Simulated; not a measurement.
# YbP (Fm-3m): coupling and resistivity by level of theory

How much do the functional and the lattice constant change phonon scattering in YbP (Fm-3m)?

Calculated with an electronic-structure code; DFT PBEsol, scalar-relativistic, plane waves, PAW, in the first sound run; inputs show where later runs differ.

Experimental background.

For YbP (stoichiometric single crystal, nuclear part subtracted), “Thermal Properties of Heavy Fermion Compound YbP” (2001, arxiv:cond-mat/0107085) gives, by adiabatic heat pulse calorimetry: Sommerfeld coefficient γ (electronic specific heat coefficient in the antiferromagnetic state) 120 mJ/(mol K²).

## (1) The starting structure

Symmetry: Fm-3m, No. 225, cubic system. Conventional cell: a = 5.551 Å, b = 5.551 Å, c = 5.551 Å, α = 90.00°, β = 90.00°, γ = 90.00°. Nearest to Yb lie 6 P at 2.78 Å. P has 6 Yb at 2.78 Å nearest. Farther neighbours are not listed.

As a file:

```cif
data_structure
_symmetry_space_group_name_H-M 'Fm-3m'
_symmetry_Int_Tables_number 225
_cell_length_a 5.5515
_cell_length_b 5.5515
_cell_length_c 5.5515
_cell_angle_alpha 90.000
_cell_angle_beta 90.000
_cell_angle_gamma 90.000
_cell_volume 171.09
loop_
_atom_site_label
_atom_site_type_symbol
_atom_site_symmetry_multiplicity
_atom_site_Wyckoff_symbol
_atom_site_fract_x
_atom_site_fract_y
_atom_site_fract_z
_atom_site_occupancy
Yb1 Yb 4 b 0.50000 0.00000 0.00000 1
P1 P 4 a 0.00000 0.00000 0.00000 1
```

## (2) Relaxation

Lattice constant and positions set the bands and the force constants, so the cell is relaxed first.

Contents of input.yaml:

```yaml
crystal:
  lattice:
    - [0.0, 2.77575, 2.77575]
    - [2.77575, 0.0, 2.77575]
    - [2.77575, 2.77575, 0.0]
  atoms:
    - { symbol: Yb, position: [0.5, 0.5, 0.5] }
    - { symbol: P, position: [0.0, 0.0, 0.0] }
kpoints:
  mp_grid: { grid: [10, 10, 10] }
hamiltonian:
  xc: pbesol
scf:
  occupations: { method: gaussian, width: 0.1 }
output:
  forces: true
  stress: true
  eigenvalues: true
relax:
  adjacent_minimum: "off"
  f_tol: 0.005
  max_steps: 80
  cell: { stress_tol: 0.05 }
```

The run is started by

```console
> dft run input.yaml --threads 4 --pin off --max-ram 10240MiB --backend cpu --events-out ev --progress --plain --runs-dir out
```

Numbers of over 12 decimals in the logs are rounded to 6 here.

What it wrote:

```text
[the first part of the log is left out]
  E_xc         = -229.101956
  E_vxc        = -271.367756  (∫ρ·V_xc dr)
  E_paw        = -7777.166721  (= ΣΔE_a)
  E_vpaw       = 128.884188  (= ΣTr[D̂ρ^β])
  E_aug_tail   = 0.000005  (compensation charges beyond the density's cutoff)
  E_ewald      = -3938.015667
  E_core_change = 1.175290  (= ΣΔE_core)
  E_smearing   = -0.015640  (= −TS)
  E_closure    = -0.000000  (closes the sum)
  Σ components = -14419.047686   (vs F -14419.047686, Δ=0.00e0)
--- Forces (eV/Å), atoms counted from 1 ---
  atom   1  Yb     0.00000000    -0.00000000    -0.00000000
  atom   2  P      0.00000000    -0.00000000     0.00000000
  max |Σ_I F_I| component: 6.93e-29 eV/Å
--- Stress (GPa, compression-positive) ---
       -0.028711      -0.000000      -0.000000
       -0.000000      -0.028711      -0.000000
       -0.000000      -0.000000      -0.028711
  P = ⅓ Tr σ = -0.0287 GPa (-0.287 kbar)
--- Band table (eV; the first three rows and the last of 47) ---
  k-point 0: bands = ["-39.2998", "-11.4148", "-11.4148", "-11.4148", "1.1681", "10.7739", "10.7739", "10.7739", "11.1928", "11.2455", "11.2455", "11.2455", "13.1054", "13.1054", "13.1054", "14.3141", "14.3141", "14.3141", "15.2831"]
  k-point 1: bands = ["-39.2989", "-11.4420", "-11.4174", "-11.4174", "1.3145", "10.6398", "10.7550", "10.7550", "11.1943", "11.2354", "11.2354", "11.2458", "12.2939", "12.5868", "12.5868", "14.5822", "14.5822", "14.6425", "15.9587"]
  k-point 2: bands = ["-39.2968", "-11.5120", "-11.4241", "-11.4241", "1.7264", "9.9583", "10.6815", "10.6815", "11.1940", "11.2118", "11.2118", "11.2466", "11.4898", "11.8606", "11.8606", "14.9121", "15.1675", "15.1675", "17.3588"]
  k-point 46: bands = ["-39.2885", "-11.5924", "-11.5507", "-11.5128", "2.8637", "9.5588", "9.6703", "9.9172", "11.1432", "11.1545", "11.1775", "11.1836", "11.1963", "11.2792", "11.3690", "14.9723", "16.5113", "16.8532", "18.8318"]
--- Relaxed structure (3 steps of the walk, 3 accepted, 1 SCFs on fresh bases) ---
  F+E_penalty+E_count = -14419.04768610 eV   max|allowed force component| = 3.479e-29 eV/Å   (the final SCF, on the basis selected at the relaxed cell)
  cell:  # Å, volume = 41.9581 Å³
    - [0, 2.758006, 2.758006]
    - [2.758006, 0, 2.758006]
    - [2.758006, 2.758006, 0]
  atoms:
    - { symbol: Yb, position: [0.5, 0.5, 0.5] }
    - { symbol: P, position: [0, 0, 0] }
```

Wall time 3.5 s (4 threads of Arm Neoverse V1, shared host); peak memory 0.37 GiB; 12 s of CPU time.

Relaxation path:

| step | energy less that of the first step (eV) | largest force component (eV/Å) | pressure (GPa) | volume (Å³) |
| --- | --- | --- | --- | --- |
| 1 | 0.0000 | 0.0000 | -1.38 | 42.77 |
| 2 | -0.0023 | 0.0000 | 0.93 | 41.43 |
| 3 | -0.0037 | 0.0000 | -0.03 | 41.96 |
| 4 | -0.0036 | 0.0000 | -0.03 | 41.96 |

The log counts 1 steps on a newly chosen plane-wave basis, not all of them marked here; energy and pressure can jump at such steps.

```csv
"conventional cell, symmetrised",before,after,change
a (Å),5.551,5.516,-0.6 %
b (Å),5.551,5.516,-0.6 %
c (Å),5.551,5.516,-0.6 %
volume (Å³/atom),21.39,20.98,-1.9 %
```

Final coordinates:

```cif
data_structure
_symmetry_space_group_name_H-M 'P 1'
_symmetry_Int_Tables_number 1
_cell_length_a 3.9004
_cell_length_b 3.9004
_cell_length_c 3.9004
_cell_angle_alpha 60.000
_cell_angle_beta 60.000
_cell_angle_gamma 60.000
_cell_volume 41.96
loop_
_atom_site_label
_atom_site_type_symbol
_atom_site_fract_x
_atom_site_fract_y
_atom_site_fract_z
_atom_site_occupancy
Yb1 Yb 0.50000 0.50000 0.50000 1
P2 P 0.00000 0.00000 0.00000 1
```

This step gave:

```
pressure          : -0.02871 GPa
volume per atom   : 20.98 Å³
metallic on mesh  : yes
gap on the k-mesh : 0 eV
```

The largest force is now zero by symmetry and the largest stress component 0.029 GPa.

## (3) Tight relaxation (LDA, PAW)

The cell is relaxed at this level, with tight thresholds.

This step: DFT LDA, scalar-relativistic, plane waves, PAW.

Contents of input.yaml:

```yaml
crystal:
  lattice:
    - [0.0, 2.7580056337, 2.7580056337]
    - [2.7580056337, 0.0, 2.7580056337]
    - [2.7580056337, 2.7580056337, 0.0]
  atoms:
    - { symbol: Yb, position: [0.5, 0.5, 0.5] }
    - { symbol: P, position: [0.0, 0.0, 0.0] }
kpoints:
  mp_grid: { grid: [10, 10, 10] }
hamiltonian:
  xc: lda
scf:
  occupations: { method: methfessel_paxton, width: 0.2 }
output:
  forces: true
  stress: true
  eigenvalues: true
relax:
  adjacent_minimum: "off"
  f_tol: 0.001
  max_steps: 60
  cell: { stress_tol: 0.01 }
```

What it wrote:

```text
[the first part of the log is left out]
  E_xc         = -229.828033
  E_vxc        = -272.605313  (∫ρ·V_xc dr)
  E_paw        = -7647.161260  (= ΣΔE_a)
  E_vpaw       = 123.114500  (= ΣTr[D̂ρ^β])
  E_aug_tail   = 0.000005  (compensation charges beyond the density's cutoff)
  E_ewald      = -3991.526596
  E_core_change = 2.301117  (= ΣΔE_core)
  E_smearing   = 0.087275  (= −TS)
  E_closure    = -0.000000  (closes the sum)
  Σ components = -14289.205205   (vs F -14289.205205, Δ=0.00e0)
[...]
--- Stress (GPa, compression-positive) ---
       -0.000281      -0.000000      -0.000000
       -0.000000      -0.000281      -0.000000
       -0.000000      -0.000000      -0.000281
  P = ⅓ Tr σ = -0.0003 GPa (-0.003 kbar)
--- Band table (eV; the first three rows and the last of 47) ---
[...]
--- Relaxed structure (5 steps of the walk, 5 accepted, 2 SCFs on fresh bases) ---
[...]
cell:  # Å, volume = 40.2931 Å³
    - [0, 2.721031, 2.721031]
    - [2.721031, 0, 2.721031]
    - [2.721031, 2.721031, 0]
  atoms:
    - { symbol: Yb, position: [0.500000, 0.500000, 0.500000] }
    - { symbol: P, position: [0, 0, 0] }
```

Wall time 5.6 s (4 threads); peak memory 0.36 GiB.

Step by step:

```csv
step,energy less that of the first step (eV),largest force component (eV/Å),pressure (GPa),volume (Å³)
1,0.0000,0.0000,-2.98,41.96
2,-0.0103,0.0000,2.07,39.32
3,-0.0163,0.0000,-0.12,40.36
4,-0.0163,0.0000,0.00,40.30
5,-0.0160,0.0000,-0.01,40.30
6,-0.0160,0.0000,0.00,40.29
7,-0.0160,0.0000,0.00,40.29
```

The log counts 2 steps on a newly chosen plane-wave basis, not all of them marked here; energy and pressure can jump at such steps.

| conventional cell, symmetrised | before | after | change |
| --- | --- | --- | --- |
| a (Å) | 5.516 | 5.442 | -1.3 % |
| b (Å) | 5.516 | 5.442 | -1.3 % |
| c (Å) | 5.516 | 5.442 | -1.3 % |
| volume (Å³/atom) | 20.98 | 20.15 | -4.0 % |

The relaxed structure:

```cif
data_structure
_symmetry_space_group_name_H-M 'P 1'
_symmetry_Int_Tables_number 1
_cell_length_a 3.8481
_cell_length_b 3.8481
_cell_length_c 3.8481
_cell_angle_alpha 60.000
_cell_angle_beta 60.000
_cell_angle_gamma 60.000
_cell_volume 40.29
loop_
_atom_site_label
_atom_site_type_symbol
_atom_site_fract_x
_atom_site_fract_y
_atom_site_fract_z
_atom_site_occupancy
Yb1 Yb 0.50000 0.50000 0.50000 1
P2 P 0.00000 0.00000 0.00000 1
```

Numbers from this step:

| Property | Result |
| --- | --- |
| pressure | -2.81e-4 GPa |
| volume per atom | 20.15 Å³ |

The largest force is now zero by symmetry and the largest stress component 2.8e-4 GPa, small enough for phonons.

## (4) Coupling and resistivity: LDA at its own relaxed cell

The functional sets the lattice constant, the bands and the force constants.

Contents of input.yaml:

```yaml
crystal:
  lattice:
    - [0.0, 2.7210314483, 2.7210314483]
    - [2.7210314483, 0.0, 2.7210314483]
    - [2.7210314483, 2.7210314483, 0.0]
  atoms:
    - { symbol: Yb, position: [0.5, 0.5, 0.5] }
    - { symbol: P, position: [0.0, 0.0, 0.0] }
kpoints:
  mp_grid: { grid: [8, 8, 8] }
hamiltonian:
  xc: lda
scf:
  occupations: { method: methfessel_paxton, width: 0.2 }
output:
  eigenvalues: true
phonons:
  method: dfpt
  qmesh: [2, 2, 2]
  temperatures: { t_max: 1000, t_step: 50 }
  qpath:
    path:
      - [[0.0, 0.0, 0.0], [0.5, 0.0, 0.5], [0.625, 0.25, 0.625]]
      - [[0.375, 0.375, 0.75], [0.0, 0.0, 0.0], [0.5, 0.5, 0.5], [0.5, 0.25, 0.75], [0.5, 0.0, 0.5]]
    npoints: 10
  electrical_resistivity:
    mesh: [12, 12, 12]
    temperatures: [20.0, 50.0, 80.0, 100.0, 150.0, 200.0, 273.0, 300.0, 400.0, 500.0, 600.0, 800.0]
  superconductivity: { mesh: [12, 12, 12], eliashberg_equations: false }
```

What it wrote:

```text
[...]
Crystal: 2 atoms, lattice volume = 40.293 Å³
Basis set: ecut = 420 eV, 749 PW (Γ), exchange–correlation on 54×54×54 points (8 copies of the dense FFT grid, shifted against one another)
Bands: 19, of which v1, the nominal top of the filled ones, is band 15 counted from 1 (14 counted from 0)
Symmetry: 48 space group operations
k-points: 29 of 512
[...]
SCF iter   1: F=—  HF=-14290.616327 eV  |F-HF|=—  |Δ(HF+E_count)|=         —  Δρ=1.78e-1  dr2=1.24e1  ethr=3.10e-3  ⟨swp⟩=5.3  Hψ=2739  notcnv=0
[...]
SCF iter  13: F=-14289.207229 eV  HF=-14289.207229 eV  |F-HF|=1.82e-12  |Δ(HF+E_count)|=  1.82e-12  S|Δr|=    0.00e0  Δρ=3.09e-8  dr2=2.35e-13  ethr=1.00e-12  ⟨swp⟩=6.3  Hψ=2628  notcnv=0
SCF 1 converged in 13 iterations: F = -14289.207229 eV  dr2 = 2.35e-13
[...]
phonons: the bands overlap, so this run is a metal and interpolates without the dipole-dipole term. If the crystal is really an insulator or semiconductor, its LO-TO splitting is missing
NSCF: frozen V_eff on 29 k-points
[...]
DFPT response loops at q = (0, 0, 0) (fractional): preconditioner auto → Kerker (q_TF=auto, 2.583 Å⁻¹) (partly filled bands, converged f_vac=0.000); β = 1.00, the filter's whole step (`scf.mixing.beta` (0.50) is not read by the response loops under this deck's `scf.mixing.preconditioner`; to damp them name `kerker` or `kerker_dos`, under which they read `scf.mixing.beta`, and type it under 1.00, their step now; both keys bind the ground state too); Broyden in place of MSR1
[...]
SCF iter   1: F=—  HF=-14290.616327 eV  |F-HF|=—  |Δ(HF+E_count)|=         —  Δρ=1.78e-1  dr2=1.24e1  ethr=3.10e-3  ⟨swp⟩=5.3  Hψ=2739  notcnv=0
[...]
SCF iter  13: F=-14289.207229 eV  HF=-14289.207229 eV  |F-HF|=1.82e-12  |Δ(HF+E_count)|=  1.82e-12  S|Δr|=    0.00e0  Δρ=3.09e-8  dr2=2.31e-13  ethr=1.00e-12  ⟨swp⟩=3.3  Hψ=1414  notcnv=0
SCF 2 converged in 13 iterations: F = -14289.207229 eV  dr2 = 2.31e-13
[...]
SCF converged after 13 iterations
Stability not checked: this state was not tested for a lower state beside it, because cold or Methfessel-Paxton smearing, or corrected tetrahedra, fill the levels in a way that the test cannot read (fill_not_monotonic; see scf.lower_state_search)
Free energy (F): -14289.207229 eV
[...]
Internal energy: -14289.293251 eV  (E = F + TS)
E sigma→0 (E₀):  -14289.228735 eV
Entropy (-TS):   0.086022 eV (43.011 meV/atom)
Fermi energy:    12.006476 eV
[...]
--- Band table (eV; the first three rows and the last of 29) ---
  k-point 0: bands = [... 11 lower, 11.7721, 13.6682, 13.6682, 13.6682, 14.6773, 14.6773, 14.6773, 15.6935]
  k-point 1: bands = [... 11 lower, 11.7726, 12.5449, 12.8888, 12.8888, 15.0849, 15.0849, 15.1575, 16.7647]
  k-point 2: bands = [... 11 lower, 11.7739, 11.8675, 12.0693, 12.0693, 15.5577, 15.9896, 15.9896, 18.7404]
  k-point 28: bands = [... 11 lower, 11.7057, 11.7057, 11.8151, 11.8789, 16.3831, 16.3831, 17.0636, 19.5482]
--- Phonons (Γ-DFPT): 2 representative perturbations + reference (Σ response iterations 8) ---
  ASR residual: 1.993e-5 → 0.000e0 eV/Å²; symmetrization residual: 2.833e-7 eV/Å²
  ASR residual per site (eV/Å²): 1.99e-5 1.75e-5
  Γ frequencies (cm⁻¹): 0.00 0.00 0.00 261.59 261.59 261.59
--- Phonons (arbitrary-q DFPT): 3 irreducible q on the 2×2×2 mesh ---
  q = [0.0000, 0.0000, 0.0000] (star 1, of the zone-centre solve; hermiticity 8.57e-8, symmetrization 5.51e-12): -0.00 -0.00 -0.00 261.59 261.59 261.59
  q = [0.0000, 0.0000, -0.5000] (star 4, 2 solved perturbations on 150 of 512 k-point pairs; hermiticity 2.93e-13, symmetrization 4.23e-12): 111.53 111.53 137.87 244.36 244.36 259.05
  q = [0.0000, -0.5000, -0.5000] (star 3, 4 solved perturbations in 308 linear systems a pass and spin channel, the states on 95 of 512 k-point pairs; hermiticity 1.12e-8, symmetrization 5.82e-13): 77.21 77.21 108.43 265.23 265.23 280.68
  sum rule: each row above includes the acoustic sum rule's correction from the zone centre's row sums; it moved no ω² by more than (0.39 cm⁻¹)²
  mesh force constants: q→R imaginary residual 3.82e-17; ASR residual 1.993e-5 → 0.000e0 eV/Å²; symmetrization residual 5.329e-15 eV/Å²
  interpolated dispersion: 62 rows × 6 modes
  density of states and harmonic sums: on the 20×20×20 q-mesh, interpolated from the force constants of a 2×2×2 supercell (no non-analytic term)
  largest difference from the sums on the solved wave vectors: F 8.37e-2 eV, S 1.16e-4 and C_V 3.23e-5 eV/K
  zero-point energy: 0.066457 eV/cell   skipped modes (ω ≤ 0): 3   left out of the sums: 6.25e-5 of the cell's modes: C_V's classical limit lies that fraction below 3 k_B per atom; for a crystal, a wire or a layer, F and S can be off by more, and a phonons.interpolated_qmesh denser along its periods is the remedy for the sampling
--- Electrical resistivity: potentials and phonons of a 2×2×2 supercell ---
  scattering by harmonic phonons alone, with no dipole-dipole term; scattering by other electrons, impurities, surfaces and spin disorder is left out, and so is spin–orbit coupling
  the resistivity is that of a variational response, whose dependence on the energy is improved iteratively
  at the Fermi level of each mesh (of a tensor a third of its trace):
           mesh   spin    states/(eV spin)  plasma energy (eV)         λ      λ_tr    ħω_log (meV)
       12×12×12                     1.4906              4.3267    0.1465    0.1711          21.011
          6×6×6                     1.4648              3.7471    0.1166    0.1531          20.596
          3×3×3                     0.7880              1.8551    0.1382    0.7726          21.879
  resistivity on the deck's mesh, µΩ·cm:
     T (K)       trace/3  mesh converged            xx            yy            zz    lowest order   relaxation time
     20.00     1.1059e-2              no     1.1059e-2     1.1059e-2     1.1059e-2       1.9394e-2         1.7098e-2
     50.00     3.0093e-1              no     3.0093e-1     3.0093e-1     3.0093e-1       4.0158e-1         3.3628e-1
     80.00     9.8704e-1              no     9.8704e-1     9.8704e-1     9.8704e-1        1.2363e0          1.0259e0
    100.00      1.6247e0              no      1.6247e0      1.6247e0      1.6247e0        1.9763e0          1.6575e0
    150.00      3.4971e0              no      3.4971e0      3.4971e0      3.4971e0        4.0453e0          3.5066e0
    200.00      5.4179e0              no      5.4179e0      5.4179e0      5.4179e0        6.1445e0          5.4063e0
    273.00      8.1275e0              no      8.1275e0      8.1275e0      8.1275e0        9.1359e0          8.0902e0
    300.00      9.1067e0              no      9.1067e0      9.1067e0      9.1067e0        1.0224e1          9.0605e0
    400.00      1.2687e1              no      1.2687e1      1.2687e1      1.2687e1        1.4222e1          1.2607e1
    500.00      1.6264e1              no      1.6264e1      1.6264e1      1.6264e1        1.8222e1          1.6143e1
    600.00      1.9892e1              no      1.9892e1      1.9892e1      1.9892e1        2.2267e1          1.9721e1
    800.00      2.7448e1              no      2.7448e1      2.7448e1      2.7448e1        3.0639e1          2.7139e1
  mean free path at 20 K (of a tensor a third of its trace): 8830 nm by what each carries, 7725 by the Fermi surface alone
  Hall coefficient in a weak field at 20 K (a third of the trace): 2.137e-10 m³/C (as a tensor it moves by 5.2 % between the two finest meshes); by each state's relaxation time: 2.299e-10 m³/C; by a constant relaxation time: 2.054e-10 m³/C
[...]
the resistivity times a path that all electrons share, by the Fermi surface of the deck's mesh alone (a third of the trace): 8.543e-16 Ω·m²
  not converged in the mesh (λ; λ_tr; the resistivity at 20 K by 16.82 %; the resistivity at 50 K by 18.02 %; the resistivity at 80 K by 17.37 %; the resistivity at 100 K by 16.79 %; the resistivity at 150 K by 16.04 %; the resistivity at 200 K by 15.74 %; the resistivity at 273 K by 15.58 %; the resistivity at 300 K by 15.56 %; the resistivity at 400 K by 15.62 %; the resistivity at 500 K by 16.09 %; the resistivity [...]
  vibrations of 8 cells: unjudged by the run; compare a larger repeat
  the changes of the potential over all sites missed a rigid shift's by 0.00 % (the site terms' by 0.01 %)
--- Superconductivity: potentials and phonons of a 2×2×2 supercell ---
  pairing by harmonic phonons, in the closed forms alone; spin fluctuations are left out, and so is spin–orbit coupling
           mesh         λ    ħω_log (meV)  μ* declared at (meV)
       12×12×12    0.1465          21.011               25.941
          6×6×6    0.1166          20.596               25.490
          3×3×3    0.1382          21.879               26.236
  λ by the species' shares of the modes' patterns: Yb 0.0594, P 0.0871
  transition temperature on the deck's mesh (K), isotropic and anisotropic, restricted to the Fermi surface (FSR) and over the full bandwidth (FBW), and the last with the density of states resolved in a narrower window:
        μ*   McMillan   Allen–Dynes      iso. FSR      iso. FBW    aniso. FSR    aniso. FBW  narrow window
      0.08      0.000         0.000             -             -             -             -              -
      0.10      0.000         0.000             -             -             -             -              -
      0.12      0.000         0.000             -             -             -             -              -
      0.13      0.000         0.000             -             -             -             -              -
      0.14          -             -             -             -             -             -              -
      0.16          -             -             -             -             -             -              -
      0.20          -             -             -             -             -             -              -
  not judged without the Eliashberg equations: between neighbouring meshes, the two finest first, λ moves by 20.42 % and 18.60 %
  vibrations of 8 cells: unjudged by the run; compare a larger repeat
[...]
```

It took 1.8 min on 4 threads; peak memory 1.9 GiB; 6.7 min of CPU time.

The column dr2 measures how far the density is from self-consistency, as an energy; F and HF (Harris–Foulkes) agree once it is small.

This step gave:

```yaml
zero_point_energy: 0.06646 eV/cell
share_of_imaginary_modes_in_the_plain_interpolation_between_solved_wavevectors: 0
highest_frequency_solved_or_plainly_interpolated: 280.7 cm⁻¹
debye_temperature_second_moment: 365 K
resistivity_at_300_k: 9.107 μΩ cm
coupling_constant_lambda: 0.1465
density_of_states_at_the_fermi_level: 1.491 states/eV a spin and cell
log_mean_phonon_energy_omega_log: 21.01 meV
transport_coupling_constant_lambda_tr: 0.1711, 0.1711, 0.1711 (xx, yy, zz)
drude_plasma_energy: 4.327, 4.327, 4.327 eV (xx, yy, zz)
resistivity_times_mean_free_path: 8.543, 8.543, 8.543 × 10⁻¹⁶ Ω m² (xx, yy, zz)
second_moment_phonon_energy_omega: 25.94 meV
coupling_lambda_by_branch: 0.0224, 0.0186, 0.0172, 0.0385, 0.0285, 0.0213 (branches by rank of frequency)
```

[end of part 1 of 4]

[Logs are printed without paths, hosts, clocks, repeated set-up lines and the standing remarks that a program may print on its own settings, such as how far it seeks lower states.]

[Hosts, paths, dates, database ids (printed as entryN), source tags and the programs' standing remarks are cut or masked in the printed files.]
